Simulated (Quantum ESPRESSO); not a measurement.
# Phonon transport in AlAs (F-43m) with pw.x and phono3py, part 3 of 5

Aim: the lattice thermal conductivity of AlAs, from forces on displaced supercells.

What experiment has found for this phase:
- thermal conductivity 98 W/m/K near room temperature (given in “Combining the AFLOW GIBBS and Elastic Libraries to efficiently and robustly screen thermo-mechanical properties of solids”, 2017, arXiv:1611.05714)

Quantum ESPRESSO 7.5; DFT PBE, scalar-relativistic, plane waves, GBRV ultrasoft pseudopotentials.

So far. Step 2 (A first coarse run): The start is under 2.8 GPa at this level and looks like an insulator or semiconductor on this mesh. Step 3 (Finding the static equilibrium): After the last step pw.x solved the final cell once more on a basis chosen for it, which moves the energy without moving the atoms. The relaxed cell has a = 5.734 Å (conventional setting).

## 4. Ground state at this cell

A tight ground state at this cell gives the energy of this member; its pressure is the stress at this cutoff, which can carry an offset from the finite basis.

Contents of scf.in:

```
 &control
    calculation='scf',
    prefix='x',
    outdir='./tmp',
    pseudo_dir='./pseudo',
    tprnfor=.true.,
    tstress=.true.,
 /
 &system
    ibrav=0,
    nat=2,
    ntyp=2,
    ecutwfc=40.0,
    ecutrho=240.0,
    occupations='fixed',
    nbnd=6,
 /
 &electrons
    conv_thr=1.0d-12,
    mixing_beta=0.7,
    electron_maxstep=100,
 /
ATOMIC_SPECIES
 Al     26.9815  Al.upf
 As     74.9216  As.upf
CELL_PARAMETERS angstrom
     0.000000000    2.867000000    2.867000000
     2.867000000    0.000000000    2.867000000
     2.867000000    2.867000000    0.000000000
ATOMIC_POSITIONS crystal
 Al     0.000000000   0.000000000   0.000000000
 As     0.250000000   0.250000000   0.250000000
K_POINTS automatic
 8 8 8 0 0 0
```

Launch:

```
> OMP_NUM_THREADS=1 mpirun -n 8 pw.x -nk 8 -in scf.in > scf.out
```

Log:

```text
[banner, memory and clock lines left out]
Program PWSCF v.7.5

     Message from routine setup:
     using ibrav=0 with symmetry is DISCOURAGED, use correct ibrav instead

     G-vector sticks info

     bravais-lattice index     =            0
     lattice parameter (alat)  =       7.6620  a.u.
     unit-cell volume          =     318.0605 (a.u.)^3
     number of atoms/cell      =            2
     number of atomic types    =            2
     number of electrons       =         8.00
     number of Kohn-Sham states=            6
     kinetic-energy cutoff     =      40.0000  Ry
     charge density cutoff     =     240.0000  Ry
     scf convergence threshold =      1.0E-12
     mixing beta               =       0.7000
     number of iterations used =            8  plain     mixing
     Exchange-correlation= SLA  PW   PBE  PBE
                           (   1   4   3   4   0   0   0)

     celldm(1)=   7.661990  celldm(2)=   0.000000  celldm(3)=   0.000000
     celldm(4)=   0.000000  celldm(5)=   0.000000  celldm(6)=   0.000000

     crystal axes: (cart. coord. in units of alat)
               a(1) = (   0.000000   0.707107   0.707107 )
               a(2) = (   0.707107   0.000000   0.707107 )
               a(3) = (   0.707107   0.707107   0.000000 )

     reciprocal axes: (cart. coord. in units 2 pi/alat)
               b(1) = ( -0.707107  0.707107  0.707107 )
               b(2) = (  0.707107 -0.707107  0.707107 )
               b(3) = (  0.707107  0.707107 -0.707107 )

     PseudoPot. # 1 for Al read from file:
     ./pseudo/Al.upf
     Pseudo is Ultrasoft + core correction, Zval =  3.0
     Using radial grid of  893 points,  3 beta functions with:
                l(1) =   0
                l(2) =   1
                l(3) =   2
     Q(r) pseudized with  8 coefficients,  rinner =    0.900   0.900   0.900
                                                       0.900   0.900

     PseudoPot. # 2 for As read from file:
     ./pseudo/As.upf
     Pseudo is Ultrasoft + core correction, Zval =  5.0
     Using radial grid of  875 points,  6 beta functions with:
                l(1) =   0
                l(2) =   0
                l(3) =   1
                l(4) =   1
                l(5) =   2
                l(6) =   2
     Q(r) pseudized with  8 coefficients,  rinner =    1.300   1.300   1.300
                                                       1.300   1.300

     atomic species   valence    mass     pseudopotential
     Al                3.00    26.98150     Al( 1.00)
     As                5.00    74.92160     As( 1.00)

     24 Sym. Ops. (no inversion) found

   Cartesian axes

     site n.     atom                  positions (alat units)
         1        Al     tau(   1) = (   0.0000000   0.0000000   0.0000000  )
         2        As     tau(   2) = (   0.3535534   0.3535534   0.3535534  )

     number of k points=    29
                       cart. coord. in units 2pi/alat
        k(    1) = (   0.0000000   0.0000000   0.0000000), wk =   0.0039062
        k(    2) = (   0.0883883   0.0883883  -0.0883883), wk =   0.0312500
        k(    3) = (   0.1767767   0.1767767  -0.1767767), wk =   0.0312500
        k(    4) = (   0.2651650   0.2651650  -0.2651650), wk =   0.0312500
        k(    5) = (  -0.3535534  -0.3535534   0.3535534), wk =   0.0156250
        k(    6) = (   0.1767767   0.0000000   0.0000000), wk =   0.0234375
        k(    7) = (   0.2651650   0.0883883  -0.0883883), wk =   0.0937500
        k(    8) = (   0.3535534   0.1767767  -0.1767767), wk =   0.0937500
        k(    9) = (  -0.2651650  -0.4419417   0.4419417), wk =   0.0937500
        k(   10) = (  -0.1767767  -0.3535534   0.3535534), wk =   0.0937500
        k(   11) = (  -0.0883883  -0.2651650   0.2651650), wk =   0.0937500
        k(   12) = (   0.0000000  -0.1767767   0.1767767), wk =   0.0468750
        k(   13) = (   0.3535534   0.0000000   0.0000000), wk =   0.0234375
        k(   14) = (   0.4419417   0.0883883  -0.0883883), wk =   0.0937500
        k(   15) = (  -0.1767767  -0.5303301   0.5303301), wk =   0.0937500
        k(   16) = (  -0.0883883  -0.4419417   0.4419417), wk =   0.0937500
[...]
k(   22) = (   0.3535534   0.1767767   0.0000000), wk =   0.0937500
        k(   23) = (  -0.2651650  -0.4419417   0.6187184), wk =   0.1875000
        k(   24) = (  -0.1767767  -0.3535534   0.5303301), wk =   0.0937500
        k(   25) = (  -0.1767767  -0.5303301   0.7071068), wk =   0.0937500
        k(   26) = (  -0.0883883  -0.4419417   0.6187184), wk =   0.1875000
        k(   27) = (   0.0000000  -0.3535534   0.5303301), wk =   0.0937500
        k(   28) = (  -0.7071068   0.1767767  -0.0000000), wk =   0.0468750
        k(   29) = (  -0.7071068   0.3535534   0.0000000), wk =   0.0234375

     Dense  grid:    19891 G-vectors     FFT dimensions: (  40,  40,  40)

     Smooth grid:    10969 G-vectors     FFT dimensions: (  32,  32,  32)

     Initial potential from superposition of free atoms

     starting charge       7.9973, renormalised to       8.0000
     Starting wfcs are    8 randomized atomic wfcs

     per-process dynamical memory:    20.2 Mb

     Self-consistent Calculation

     iteration #  1     ecut=    40.00 Ry     beta= 0.70
     Davidson diagonalization with overlap
     ethr =  1.00E-02,  avg # of iterations =  2.9

     Threshold (ethr) on eigenvalues was too large:
     Diagonalizing with lowered threshold

     Davidson diagonalization with overlap
     ethr =  7.87E-04,  avg # of iterations =  1.1

     total energy              =     -47.03911037 Ry
     estimated scf accuracy    <       0.06404481 Ry

     iteration #  2     ecut=    40.00 Ry     beta= 0.70
     Davidson diagonalization with overlap
     ethr =  8.01E-04,  avg # of iterations =  2.0

     total energy              =     -47.04987178 Ry
     estimated scf accuracy    <       0.00807191 Ry

     iteration #  3     ecut=    40.00 Ry     beta= 0.70
     Davidson diagonalization with overlap
     ethr =  1.01E-04,  avg # of iterations =  2.7

     total energy              =     -47.05126476 Ry
     estimated scf accuracy    <       0.00037265 Ry

     iteration #  4     ecut=    40.00 Ry     beta= 0.70
     Davidson diagonalization with overlap
     ethr =  4.66E-06,  avg # of iterations =  4.7

     total energy              =     -47.05128737 Ry
     estimated scf accuracy    <       0.00002937 Ry

     iteration #  5     ecut=    40.00 Ry     beta= 0.70
     Davidson diagonalization with overlap
     ethr =  3.67E-07,  avg # of iterations =  2.6

     total energy              =     -47.05129723 Ry
     estimated scf accuracy    <       0.00000046 Ry

     iteration #  6     ecut=    40.00 Ry     beta= 0.70
     Davidson diagonalization with overlap
     ethr =  5.76E-09,  avg # of iterations =  6.4

     total energy              =     -47.05129940 Ry
     estimated scf accuracy    <       0.00000004 Ry

     iteration #  7     ecut=    40.00 Ry     beta= 0.70
     Davidson diagonalization with overlap
     ethr =  5.49E-10,  avg # of iterations =  2.8

     total energy              =     -47.05129939 Ry
     estimated scf accuracy    <       0.00000006 Ry

     iteration #  8     ecut=    40.00 Ry     beta= 0.70
     Davidson diagonalization with overlap
     ethr =  5.49E-10,  avg # of iterations =  1.0

     total energy              =     -47.05129939 Ry
     estimated scf accuracy    <          2.4E-10 Ry

     iteration #  9     ecut=    40.00 Ry     beta= 0.70
     Davidson diagonalization with overlap
     ethr =  3.01E-12,  avg # of iterations =  6.2

     total energy              =     -47.05129939 Ry
     estimated scf accuracy    <          2.2E-10 Ry

     iteration # 10     ecut=    40.00 Ry     beta= 0.70
     Davidson diagonalization with overlap
     ethr =  2.78E-12,  avg # of iterations =  2.0

     total energy              =     -47.05129939 Ry
     estimated scf accuracy    <          2.5E-10 Ry

     iteration # 11     ecut=    40.00 Ry     beta= 0.70
     Davidson diagonalization with overlap
     ethr =  2.78E-12,  avg # of iterations =  1.0

     total energy              =     -47.05129939 Ry
     estimated scf accuracy    <          2.6E-11 Ry

     iteration # 12     ecut=    40.00 Ry     beta= 0.70
     Davidson diagonalization with overlap
     ethr =  3.26E-13,  avg # of iterations =  2.4

     total energy              =     -47.05129939 Ry
     estimated scf accuracy    <          2.0E-11 Ry

     iteration # 13     ecut=    40.00 Ry     beta= 0.70
     Davidson diagonalization with overlap
     ethr =  2.47E-13,  avg # of iterations =  1.6

     total energy              =     -47.05129939 Ry
     estimated scf accuracy    <          6.4E-12 Ry

     iteration # 14     ecut=    40.00 Ry     beta= 0.70
     Davidson diagonalization with overlap
     ethr =  1.00E-13,  avg # of iterations =  2.1

     total energy              =     -47.05129939 Ry
     estimated scf accuracy    <          1.8E-12 Ry

     iteration # 15     ecut=    40.00 Ry     beta= 0.70
     Davidson diagonalization with overlap
     ethr =  1.00E-13,  avg # of iterations =  1.0

     End of self-consistent calculation

          k = 0.0000 0.0000 0.0000 (  1363 PWs)   bands (ev):

    -7.1547   4.5217   4.5217   4.5217   6.2549   8.7299

          k = 0.0884 0.0884-0.0884 (  1366 PWs)   bands (ev):

    -7.0090   3.0895   4.3647   4.3647   7.0614   9.0054

          k = 0.1768 0.1768-0.1768 (  1363 PWs)   bands (ev):

    -6.6062   1.1898   4.0543   4.0543   6.9543   9.3534

          k = 0.2652 0.2652-0.2652 (  1371 PWs)   bands (ev):

    -6.0897  -0.2981   3.8060   3.8060   6.6280   9.2714

          k =-0.3536-0.3536 0.3536 (  1380 PWs)   bands (ev):

    -5.8171  -0.9033   3.7156   3.7156   6.5020   9.1674

          k = 0.1768 0.0000 0.0000 (  1355 PWs)   bands (ev):

    -6.9601   3.1130   4.0409   4.0409   7.6972   8.1077

          k = 0.2652 0.0884-0.0884 (  1352 PWs)   bands (ev):

    -6.6407   1.6657   3.6671   3.6947   7.7505   8.4831

          k = 0.3536 0.1768-0.1768 (  1354 PWs)   bands (ev):

    -6.1487   0.1573   3.2304   3.4494   7.4541   8.9762

          k =-0.2652-0.4419 0.4419 (  1362 PWs)   bands (ev):

    -5.7590  -0.7311   2.8635   3.4571   7.3072   8.9455

          k =-0.1768-0.3536 0.3536 (  1363 PWs)   bands (ev):

    -5.8536  -0.5301   2.7315   3.6802   7.3925   9.1000

          k =-0.0884-0.2652 0.2652 (  1356 PWs)   bands (ev):

    -6.3239   0.6205   2.9072   4.0402   7.6639   9.4864

          k = 0.0000-0.1768 0.1768 (  1365 PWs)   bands (ev):

    -6.7762   2.0851   3.5035   4.3567   7.7234   8.8822

          k = 0.3536 0.0000 0.0000 (  1355 PWs)   bands (ev):

    -6.4168   1.3234   3.2244   3.2244   7.0822   8.1935

          k = 0.4419 0.0884-0.0884 (  1358 PWs)   bands (ev):

    -6.0020   0.3467   2.6256   2.9606   7.0301   8.2186

          k =-0.1768-0.5303 0.5303 (  1359 PWs)   bands (ev):

    -5.5983  -0.4260   1.8852   2.9574   7.0713   9.5713

          k =-0.0884-0.4419 0.4419 (  1354 PWs)   bands (ev):

    -5.5412  -0.4989   1.4874   3.2127   7.3410  10.2433

          k = 0.0000-0.3536 0.3536 (  1360 PWs)   bands (ev):

[...]
k = 0.5303-0.0000 0.0000 (  1359 PWs)   bands (ev):

[...]
k =-0.0884-0.6187 0.6187 (  1352 PWs)   bands (ev):

[...]
k = 0.0000-0.5303 0.5303 (  1350 PWs)   bands (ev):

[...]
k =-0.7071 0.0000 0.0000 (  1362 PWs)   bands (ev):

[...]
k = 0.3536 0.1768 0.0000 (  1359 PWs)   bands (ev):

[...]
k =-0.2652-0.4419 0.6187 (  1355 PWs)   bands (ev):

[...]
k =-0.1768-0.3536 0.5303 (  1374 PWs)   bands (ev):

[...]
k =-0.1768-0.5303 0.7071 (  1353 PWs)   bands (ev):

    -5.6256  -0.2171   2.0572   2.5566   7.3291   8.1637

          k =-0.0884-0.4419 0.6187 (  1364 PWs)   bands (ev):

    -5.3720  -0.4967   1.4408   2.3997   7.7173   9.5233

          k = 0.0000-0.3536 0.5303 (  1357 PWs)   bands (ev):

    -5.4629  -0.3823   1.3031   2.7030   8.1465   9.6952

          k =-0.7071 0.1768-0.0000 (  1358 PWs)   bands (ev):

    -5.2867  -0.6613   1.9280   2.0748   7.0398   7.8593

          k =-0.7071 0.3536 0.0000 (  1348 PWs)   bands (ev):

    -5.2722  -0.4877   1.4767   1.8054   8.8426   9.9427

     highest occupied, lowest unoccupied level (ev):     4.5217    6.0165

!    total energy              =     -47.05129939 Ry
     estimated scf accuracy    <          5.1E-13 Ry

     The total energy is the sum of the following terms:
     one-electron contribution =       3.73033343 Ry
     hartree contribution      =       1.68239930 Ry
     xc contribution           =     -35.85748502 Ry
     ewald contribution        =     -16.60654710 Ry

     convergence has been achieved in  15 iterations

     Forces acting on atoms (cartesian axes, Ry/au):

     atom    1 type  1   force =    -0.00000000   -0.00000000   -0.00000000
     atom    2 type  2   force =     0.00000000    0.00000000    0.00000000

     Total force =     0.000000     Total SCF correction =     0.000000

     Computing stress (Cartesian axis) and pressure

          total   stress  (Ry/bohr**3)                   (kbar)     P=       -0.11
  -0.00000072   0.00000000   0.00000000           -0.11        0.00        0.00
   0.00000000  -0.00000072   0.00000000            0.00       -0.11        0.00
   0.00000000   0.00000000  -0.00000072            0.00        0.00       -0.11

     XML data file, charge density, pseudopotentials, collected wavefunctions
```

Run time: 2.2 s. Hardware: 8 MPI ranks of Arm Neoverse V2, shared host; 17 s of CPU time.

Numbers from this step:

```yaml
volume_per_atom: 23.57 Å³
pressure: -0.01100 GPa
gap_on_the_k_mesh: 1.495 eV
```

On a basis chosen for the relaxed cell the pressure is -0.011 GPa, small enough for phonons.

(Part 3 of 5 ends here.)

[Logs are printed without paths, hosts, clocks, repeated set-up lines and the standing remarks that a program may print on its own settings, such as how far it seeks lower states.]

[Hosts, paths, dates, database ids (printed as entryN), source tags and the programs' standing remarks are cut or masked in the printed files.]

[A step with changed settings may run another functional than the one named; its input shows which.]

[Of the runs on displaced cells, only some may be shown.]
